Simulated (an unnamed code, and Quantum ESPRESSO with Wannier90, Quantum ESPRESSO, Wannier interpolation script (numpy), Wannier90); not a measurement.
# Do two codes agree on the Hall response of TiRh?

Aim: run one cell of TiRh through two programs and see how far the Hall conductivities agree.

Calculated with the unnamed code, and Quantum ESPRESSO with Wannier90; PBE, plane waves, spinors with spin–orbit coupling; Wannier interpolation.

## Step 1: Starting point

Symmetry: Pm-3m, No. 221, cubic system. The conventional cell has a = 3.115 Å, b = 3.115 Å, c = 3.115 Å, α = 90.00°, β = 90.00°, γ = 90.00°. Nearest to Ti lie 8 Rh at 2.70 Å. Rh has 8 Ti at 2.70 Å nearest. Farther neighbours are not listed.

The cell is taken from the Materials Project. The cell comes from a database of computed structures and need not be a phase that has been made.

## Step 2: The state with spin–orbit coupling, the unnamed code

Without spin–orbit coupling the spin Hall conductivity of a non-magnetic crystal vanishes, so the run uses two-component states. It also sets the energy scale for the windows of the Wannier step. A path through the zone is solved too, as a test for the model.

File input.yaml:

```yaml
crystal:
  lattice:
    - [3.115202, 0.0, 0.0]
    - [0.0, 3.115202, 0.0]
    - [0.0, 0.0, 3.115202]
  atoms:
    - { symbol: Ti, position: [0.5, 0.5, 0.5] }
    - { symbol: Rh, position: [0.0, 0.0, 0.0] }
kpoints:
  mp_grid: { grid: [7, 7, 7] }
  band_path:
    path:
      - [0.0, 0.0, 0.0]
      - [0.0, 0.5, 0.0]
      - [0.5, 0.5, 0.0]
      - [0.0, 0.0, 0.0]
      - [0.5, 0.5, 0.5]
      - [0.0, 0.5, 0.0]
    npoints: 15
scf:
  occupations: { method: fermi_dirac, width: 0.05 }
  n_extra_bands: 25
  max_iter: 120
hamiltonian:
  xc: pbe
magnetization:
  noncollinear: true
  spin_orbit: true
output:
  write_bands: true
  eigenvalues: true
checkpoint:
  write: ck
```

Started as:

```sh
$ dft run input.yaml --threads 2 --pin off --max-ram 6144MiB --backend cpu --events-out ev --progress --plain --runs-dir out
```

Numbers of over 12 decimals in the logs are rounded to 6 here.

Log:

```text
scf.n_extra_bands = 25 over 29 filled bands (N_el = 29.0): the run solves 54 bands
Engine: dft, aarch64-unknown-linux-gnu
Pseudopotentials: kind: paw_fr
Pseudopotential: Ti, paw_fr, valence charge 12, recommended cutoff 420 eV (normal), Ti.paw#standard-fr
Pseudopotential: Rh, paw_fr, valence charge 17, recommended cutoff 420 eV (normal), Rh.paw#standard-fr
Functional definition: PBE
[...]
k-point 0: bands = [... 25 lower, 15.9307, 16.1432, 16.1432, 19.1388, 19.1388, 19.1388, 19.1388, 20.7655, ... 21 higher]
  k-point 1: bands = [... 25 lower, 15.9448, 16.1677, 16.1677, 18.8462, 18.8462, 19.2396, 19.2396, 20.2200, ... 21 higher]
  k-point 2: bands = [... 25 lower, 15.8624, 16.3781, 16.3781, 18.1179, 18.1179, 19.2831, 19.2831, 19.3641, ... 21 higher]
  k-point 19: bands = [... 25 lower, 16.3211, 16.4357, 16.4357, 17.8666, 17.8666, 17.9077, 17.9077, 20.6301, ... 21 higher]
[key lines of the parts left out:]
SCF converged after 10 iterations
Magnetization: |M| = 0.0000 μB,  M = (+0.0000, +0.0000, +0.0000) μB
Free energy (F): -8905.878244 eV
Fermi energy:    18.389400 eV
```

Wall time 9.8 s (2 threads of Arm Neoverse V2, shared host); peak memory 0.46 GiB.

Read from the output:

| Property | Result |
| --- | --- |
| Fermi energy | 18.39 eV |

The run, held to time reversal, converged; its Fermi energy lies at 18.39 eV on this program's zero.

## Step 3: Wannier functions

Hall sums need up to millions of k-points, far too many to solve directly. Wannier functions carry the Hamiltonian from a coarse mesh to any point. States in the frozen window are kept exactly on the mesh, and the wide outer window gives the s and p orbitals states to project on.

Trial orbitals: Ti 4s, Ti 4p, Ti 3d, Rh 5s, Rh 5p and Rh 4d (36 spinor functions). The windows are counted from the Fermi energy of the run before: outer to 40.7 eV above it, frozen to 3.0 eV.

input.yaml, the sections that differ from step 2:

```yaml
kpoints:
  mp_grid: { grid: [7, 7, 7] }
checkpoint:
  read: ck
output:
  wannier:
    kmesh: [5, 5, 5]
    projections:
      - { species: Ti, l: s, shell: 4 }
      - { species: Ti, l: p, shell: 4 }
      - { species: Ti, l: d, shell: 3 }
      - { species: Rh, l: s, shell: 5 }
      - { species: Rh, l: p, shell: 5 }
      - { species: Rh, l: d, shell: 4 }
    seedname: w
    disentanglement: { window: [10.72, 59.08], frozen_window: [10.72, 21.39] }
# crystal, scf, hamiltonian, magnetization: as in step 2
```

Log:

```text
Ti: the file doesn't list 4p, so it is added from the neutral free atom; the dataset's partial waves leave at most 2.0e-3 of an orbital's norm unspanned inside its sphere
Rh: the file doesn't list 5p, so it is added from the neutral free atom; the dataset's partial waves leave at most 1.1e-4 of an orbital's norm unspanned inside its sphere
[...]
Crystal: 2 atoms, lattice volume = 30.231 Å³
[...]
k-point 0: bands = [... 25 lower, 15.9306, 16.1432, 16.1432, 19.1388, 19.1388, 19.1388, 19.1388, 20.7655, ... 21 higher]
  k-point 1: bands = [... 25 lower, 15.9448, 16.1676, 16.1676, 18.8462, 18.8462, 19.2397, 19.2397, 20.2200, ... 21 higher]
  k-point 2: bands = [... 25 lower, 15.8624, 16.3781, 16.3781, 18.1179, 18.1179, 19.2831, 19.2831, 19.3641, ... 21 higher]
  k-point 19: bands = [... 25 lower, 16.3211, 16.4357, 16.4357, 17.8666, 17.8666, 17.9076, 17.9076, 20.6301, ... 21 higher]
[key lines of the parts left out:]
SCF converged after 3 iterations
Magnetization: |M| = 0.0000 μB,  M = (+0.0000, +0.0000, +0.0000) μB
Free energy (F): -8905.878244 eV
Fermi energy:    18.389409 eV
```

Run time: 23 s. Hardware: 2 threads; peak memory 0.95 GiB; 42 s of CPU time.

The run warns that some states missed the solver's threshold; the test on the path below shows whether that reached the model.

The run wrote the overlaps, projections and energies for the next step.

## Step 4: Berry-phase sums

Now the model is summed over the zone. Several meshes show the convergence; the finer ones use the symmetry of the state to skip equivalent points.

A script picks the subspace from the projections, lowers the spread by a short descent, and takes spin and orbital operators from the orthonormalised projections. Pairs of states closer than 0.02 eV are damped in the spin and orbital sums (the key broadening serves the optics alone). Meshes are rounded to multiples of the Wannier mesh, and the results are averaged over the point group, which imposes its zeros and equalities. The tops of the windows are set anew from the energies on the Wannier mesh. The key l_leaves_out drops the listed p shells from the orbital operator. 

File berry.in:

```
seed = w
model = projections
fermi_energy = 18.38940
temperature = 300
threads = 2
electrons = 13
meshes = 25 25 25  55 55 55  80 80 80
reduce_mesh = true
outer_window = 10.72 58.28
frozen_window = 10.72 21.39
subspace_iterations = 15
spread_steps = 150
start = atomic
l_leaves_out = 2 5  # p shells of the metals
broadening = 0.1
bands_file = bands.tsv
path = 0 0 0  0 0.5 0  0.5 0.5 0  0 0 0  0.5 0.5 0.5  0 0.5 0
check_window = 1.5
```

Started as:

```sh
$ python berry.py berry.in
```

Log:

```text
Wannier interpolation of Berry-phase quantities

 bands 86, functions 36, k-points 125 (5 5 5), neighbours 6
 states in the outer window: 64 to 68; frozen: 20 to 22
 subspace: Omega_I = 28.4381 A^2 after 15 iterations; least singular value of the projections 4.56e-02; spread descent 49 steps; share on the trial orbitals 0.9885
 total spread 46.1491 A^2
   n      centre (A)                     spread (A^2)
   1    1.5576    1.5576    1.5576     1.5184
   2    1.5576    1.5576    1.5576     1.5184
   3    1.5576    1.5576    1.5576     2.0440
   4    1.5576    1.5576    1.5576     2.0440
   5    1.5576    1.5576    1.5576     2.0441
   6    1.5576    1.5576    1.5576     2.0441
[...]
sums are averaged over 96 operations of the point group (48 with time reversal)
 Fermi level of the model for 13 electrons at 300 K: 18.3824 eV (-7 meV from the typed one)

 bands on the path within 1.5 eV of the Fermi level: miss against the run's own, r.m.s. 20.9 meV, largest 100 meV (1024 levels)
 model ready after 17 s

 anomalous Hall conductivity at the Fermi level (S/cm)
   mesh            T = 0: yz          zx          xy    |  T: yz          zx          xy       seconds   points summed
   25   25   25          0.0         0.0         0.0  |         0.0         0.0         0.0      19.5     15625
   55   55   55          0.0         0.0         0.0  |         0.0         0.0         0.0       8.8      7000
   80   80   80          0.0         0.0         0.0  |         0.0         0.0         0.0      25.4     20625
 mesh 25 25 25: spin Hall z:xy x:yz y:zx     402.3     402.3     402.3; orbital    1923.2    1923.2    1923.2; Nernst   0.000   0.000   0.000
 mesh 55 55 55: spin Hall z:xy x:yz y:zx     394.6     394.6     394.6; orbital    1929.0    1929.0    1929.0; Nernst   0.000   0.000   0.000
 mesh 80 80 80: spin Hall z:xy x:yz y:zx     395.5     395.5     395.5; orbital    1933.9    1933.9    1933.9; Nernst   0.000   0.000   0.000
 largest part removed by the averaging on the shifted mesh 25 25 25 (noise of model and mesh): ahc 0, shc 10, ohc 62

 at the Fermi level, T = 300 K: states below 13.000, density of states 2.839 /eV a cell
[...]
plasma energies xx yy zz (eV):    5.819    5.819    5.819
[...]
spin Hall conductivity ((hbar/e) S/cm); rows current, columns field
   x         0.0        0.0        0.0
             0.0        0.0      395.5
             0.0     -395.5        0.0
   y         0.0        0.0     -395.5
             0.0        0.0        0.0
           395.5        0.0        0.0
   z         0.0      395.5        0.0
          -395.5        0.0        0.0
             0.0        0.0        0.0
 orbital (atom-centred) Hall conductivity ((hbar/e) S/cm); rows current, columns field
   x         0.0        0.0        0.0
             0.0        0.0     1933.9
             0.0    -1933.9        0.0
   y         0.0        0.0    -1933.9
             0.0        0.0        0.0
          1933.9        0.0        0.0
   z         0.0     1933.9        0.0
         -1933.9        0.0        0.0
             0.0        0.0        0.0
[...]
done after 71 s
```

Elapsed: 71 s, on 2 threads; peak memory 0.58 GiB.

The model follows the run's bands within 1.5 eV of the Fermi energy to 21 meV r.m.s. and 100 meV at worst, inside the 50 and 400 meV that were set as limits.

On the meshes from coarse to fine the spin Hall component z:xy at 300 K reads 402, 395 and 396 (hbar/e) S/cm. The last step changes it by under 1 %, so at the Fermi energy the sum has settled for this model.

T = 300 K, mesh [80, 80, 80]. Table of spin Hall conductivity, z:xy = x:yz = y:zx by shift of the Fermi energy, zero at the neutral filling:

shift of the Fermi energy (eV), spin Hall conductivity, z:xy = x:yz = y:zx ((hbar/e) S/cm) and a bar from the least value:
```
    -1.50         40 ######
    -1.40         39 ######
    -1.35         38 ######
    -1.25         37 ######
    -1.20         38 ######
    -1.10         44 ######
    -1.00         56 #######
    -0.95         66 #######
    -0.85         80 ########
    -0.75         33 #####
    -0.70         13 ####
    -0.60        -10 ###
    -0.55        -14 ###
    -0.45         -3 ####
    -0.35         78 ########
    -0.30        226 ################
    -0.20        478 ##############################
    -0.10        484 ##############################
    -0.05        447 ############################
     0.00        396 #########################
     0.05        354 #######################
     0.10        327 #####################
     0.20        319 #####################
     0.30        352 #######################
     0.35        292 ####################
     0.45        128 ###########
     0.55         76 ########
     0.60        140 ###########
     0.70        271 ##################
     0.75        285 ###################
     0.85        244 #################
     0.95        285 ###################
     1.00        229 ################
     1.10         -8 ###
     1.20        -68 
     1.25        -49 #
     1.35        -58 #
     1.40        -67 
     1.50        -62
```

## Step 5: Self-consistent run, Quantum ESPRESSO

The second program starts from the same cell.

File scf.in:

```
&control
  calculation = 'scf', prefix = 'w', outdir = './tmp', pseudo_dir = './pseudo'
/
&system
  ibrav = 0, nat = 2, ntyp = 2
  ecutwfc = 75
  occupations = 'smearing', smearing = 'fd', degauss = 0.003675
  nbnd = 55
  noncolin = .true., lspinorb = .true.
/
&electrons
  conv_thr = 1e-09, mixing_beta = 0.4, mixing_mode = 'plain', electron_maxstep = 100
/
CELL_PARAMETERS angstrom
 3.11520200 0.00000000 0.00000000
 0.00000000 3.11520200 0.00000000
 0.00000000 0.00000000 3.11520200
ATOMIC_SPECIES
 Ti 1.0 Ti.upf
 Rh 1.0 Rh.upf
ATOMIC_POSITIONS crystal
 Ti 0.50000000 0.50000000 0.50000000
 Rh 0.00000000 0.00000000 0.00000000
K_POINTS automatic
 7 7 7 0 0 0
```

Started as:

```sh
$ OMP_NUM_THREADS=1 mpirun -n 2 pw.x -nk 2 -in scf.in > scf.out
```

Log:

```text
[excerpt: banner, timings and solver notes left out]
Program PWSCF v.7.5 starts
     bravais-lattice index     =            0
     lattice parameter (alat)  =       5.8869  a.u.
     unit-cell volume          =     204.0118 (a.u.)^3
     number of atoms/cell      =            2
     number of atomic types    =            2
     number of electrons       =        29.00
     number of Kohn-Sham states=           55
[...]
Called by electrons:
     Called by c_bands:
     Called by *egterg:
     Called by h_psi:
     General routines
     Parallel routines
=------------------------------------------------------------------------------=
   JOB DONE.
=------------------------------------------------------------------------------=
=------------------------------------------------------------------------------=
   JOB DONE.
=------------------------------------------------------------------------------=
[key lines of the parts left out:]
!    total energy              =    -353.36585071 Ry
the Fermi energy is    18.5409 ev
convergence has been achieved in  11 iterations
```

This step gave:

```yaml
fermi_energy: 18.54 eV
```

The run, held to time reversal, converged; its Fermi energy lies at 18.54 eV on this program's zero.

## Step 6: Non-self-consistent run

This interface needs every point of a uniform mesh, without symmetry, and many empty states for the outer window.

File nscf.in:

```
&control
  calculation = 'nscf', prefix = 'w', outdir = './tmp', pseudo_dir = './pseudo', verbosity = 'low'
/
&system
  ibrav = 0, nat = 2, ntyp = 2
  ecutwfc = 75
  occupations = 'smearing', smearing = 'fd', degauss = 0.003675
  nbnd = 90
  noncolin = .true., lspinorb = .true.
  nosym = .true., noinv = .true.
/
&electrons
  conv_thr = 1e-09, mixing_beta = 0.4, mixing_mode = 'plain', electron_maxstep = 100, diago_full_acc = .true.
/
CELL_PARAMETERS angstrom
 3.11520200 0.00000000 0.00000000
 0.00000000 3.11520200 0.00000000
 0.00000000 0.00000000 3.11520200
ATOMIC_SPECIES
 Ti 1.0 Ti.upf
 Rh 1.0 Rh.upf
ATOMIC_POSITIONS crystal
 Ti 0.50000000 0.50000000 0.50000000
 Rh 0.00000000 0.00000000 0.00000000
K_POINTS crystal
125
 0.0000000000 0.0000000000 0.0000000000 0.00800000
 0.0000000000 0.0000000000 0.2000000000 0.00800000
 0.0000000000 0.0000000000 0.4000000000 0.00800000
 ... (the rest of the uniform mesh)
```

Started as:

```sh
$ OMP_NUM_THREADS=1 mpirun -n 2 pw.x -nk 2 -in nscf.in > nscf.out
```

Log:

```text
[excerpt: banner, timings and solver notes left out]
[banner, memory and clock lines left out]
     bravais-lattice index     =            0
     lattice parameter (alat)  =       5.8869  a.u.
     unit-cell volume          =     204.0118 (a.u.)^3
     number of atoms/cell      =            2
     number of atomic types    =            2
     number of electrons       =        29.00
     number of Kohn-Sham states=           90
     kinetic-energy cutoff     =      75.0000  Ry
     charge density cutoff     =     300.0000  Ry
[...]
Dense  grid:    17845 G-vectors     FFT dimensions: (  36,  36,  36)
     The potential is recalculated from file :
     ./tmp/w.save/charge-density
     Starting wfcs are   40 randomized atomic wfcs +   50 random wfcs
     Band Structure Calculation
     End of band structure calculation
     Number of k-points >= 100: set verbosity='high' to print the bands.
     the Fermi energy is    18.6293 ev
     (compare with:    18.5409 eV, computed in scf)
     XML data file, pseudopotentials, collected wavefunctions
```

## Step 7: The interface to Wannier90

Overlaps between neighbouring points give spreads and the position operator; the spin matrices serve the spin current.

File pw2wan.in:

```
&inputpp
  outdir = './tmp', prefix = 'w', seedname = 'w'
  write_mmn = .true., write_amn = .true., write_spn = .true., spn_formatted = .true.
/
```

Started as:

```sh
$ OMP_NUM_THREADS=1 mpirun -n 2 pw2wannier90.x -in pw2wan.in > pw2wannier90.out
```

Log:

```text
[excerpt: banner, timings and solver notes left out]
[banner, memory and clock lines left out]
     Reading nscf_save data
     ./tmp/w.save/
     IMPORTANT: XC functional enforced from input :
     Exchange-correlation= PBE
                           (   1   4   3   4   0   0   0)
     Any further DFT definition will be discarded
     Please, verify this is what you really want
     Reading collected, re-writing distributed wavefunctions
      Spin CASE ( non-collinear )
  Wannier mode is: standalone
  -----------------
  *** Reading nnkp
  -----------------
[...]
0.500000    0.500000    0.500000  1  1  1    1.000000
[... cut ...]
  *** Compute  A projections
  Number of local k points =      125
  AMN calculated
  ---------------
  *** Compute  M
  ---------------
  Number of local k points =      125
  MMN calculated
  ------------------
  *** Compute  Spin
  ------------------
  Number of local k points =      125
  SPIN calculated
  *** Orbital terms are not computed
  *** SHC terms are not computed
  ----------------
  *** Write bands
  ----------------
  *** Plot info is not printed
  *** Parity info is not printed
  ------------
  *** Stop pp
  ------------
     Internal routines:
     Internal routines:
```

Hardware: 2 MPI ranks.

## Step 8: Wannier90

The subspace is chosen for smoothness across the zone with the frozen states kept; with no localisation steps the functions are the projections of the trial orbitals on that subspace.

File w.win:

```
num_wann = 36
num_bands = 74
exclude_bands = 1-16
dis_win_max = 61.88
dis_froz_max = 21.54
dis_num_iter = 100
dis_conv_tol = 1e-7
dis_mix_ratio = 0.8
num_iter = 0
conv_tol = 1e-6
conv_window = 4
num_print_cycles = 50
guiding_centres = true
spinors = true
spn_formatted = true
write_u_matrices = true
begin projections
f=0.500000,0.500000,0.500000:s;p;d
f=0.000000,0.000000,0.000000:s;p;d
end projections
begin unit_cell_cart
ang
 3.11520200 0.00000000 0.00000000
 0.00000000 3.11520200 0.00000000
 0.00000000 0.00000000 3.11520200
end unit_cell_cart
begin atoms_frac
Ti 0.50000000 0.50000000 0.50000000
Rh 0.00000000 0.00000000 0.00000000
end atoms_frac
mp_grid = 5 5 5
begin kpoints
 0.0000000000 0.0000000000 0.0000000000
 0.0000000000 0.0000000000 0.2000000000
 0.0000000000 0.0000000000 0.4000000000
 ... (the rest of the uniform mesh)
end kpoints
```

Started as:

```sh
$ OMP_NUM_THREADS=1 mpirun -n 2 wannier90.x w > wannier90.out
```

Log:

```text
[excerpt: banners, tables of k-points and intermediate centres left out]
                                    SYSTEM
                                    ------
                              Lattice Vectors (Ang)
                    a_1     3.115202   0.000000   0.000000
                    a_2     0.000000   3.115202   0.000000
                    a_3     0.000000   0.000000   3.115202
                   Unit Cell Volume:      30.23143  (Ang^3)
                        Reciprocal-Space Vectors (Ang^-1)
                    b_1     2.016943   0.000000   0.000000
[...]
 All done: wannier90 exiting
```

This step gave:

- gauge-invariant spread: 27.19 Å²
- diagonal spread: 5.26e-5 Å²
- off-diagonal spread: 19.72 Å²
- total spread: 46.91 Å²

Interpolated by postw90 (geninterp) along a path through the zone, the model misses the run's bands near the Fermi energy by 16 meV r.m.s. (52 meV at most).

(Continued in part 2 of 2.)

[Logs and program files are shortened in this print: banners, set-up blocks, solver, clock and traceback lines can be left out without a mark of their own.]

[Logs are printed without paths, hosts, clocks, repeated set-up lines and the standing remarks that a program may print on its own settings, such as how far it seeks lower states.]

[Hosts, paths, dates, database ids (printed as entryN), source tags and the programs' standing remarks are cut or masked in the printed files.]

[Where a cell is said to come from a database of computed structures, the database is the Materials Project.]

[Lattice constants of own cells that a recipe calls measured were typed without a cited source.]
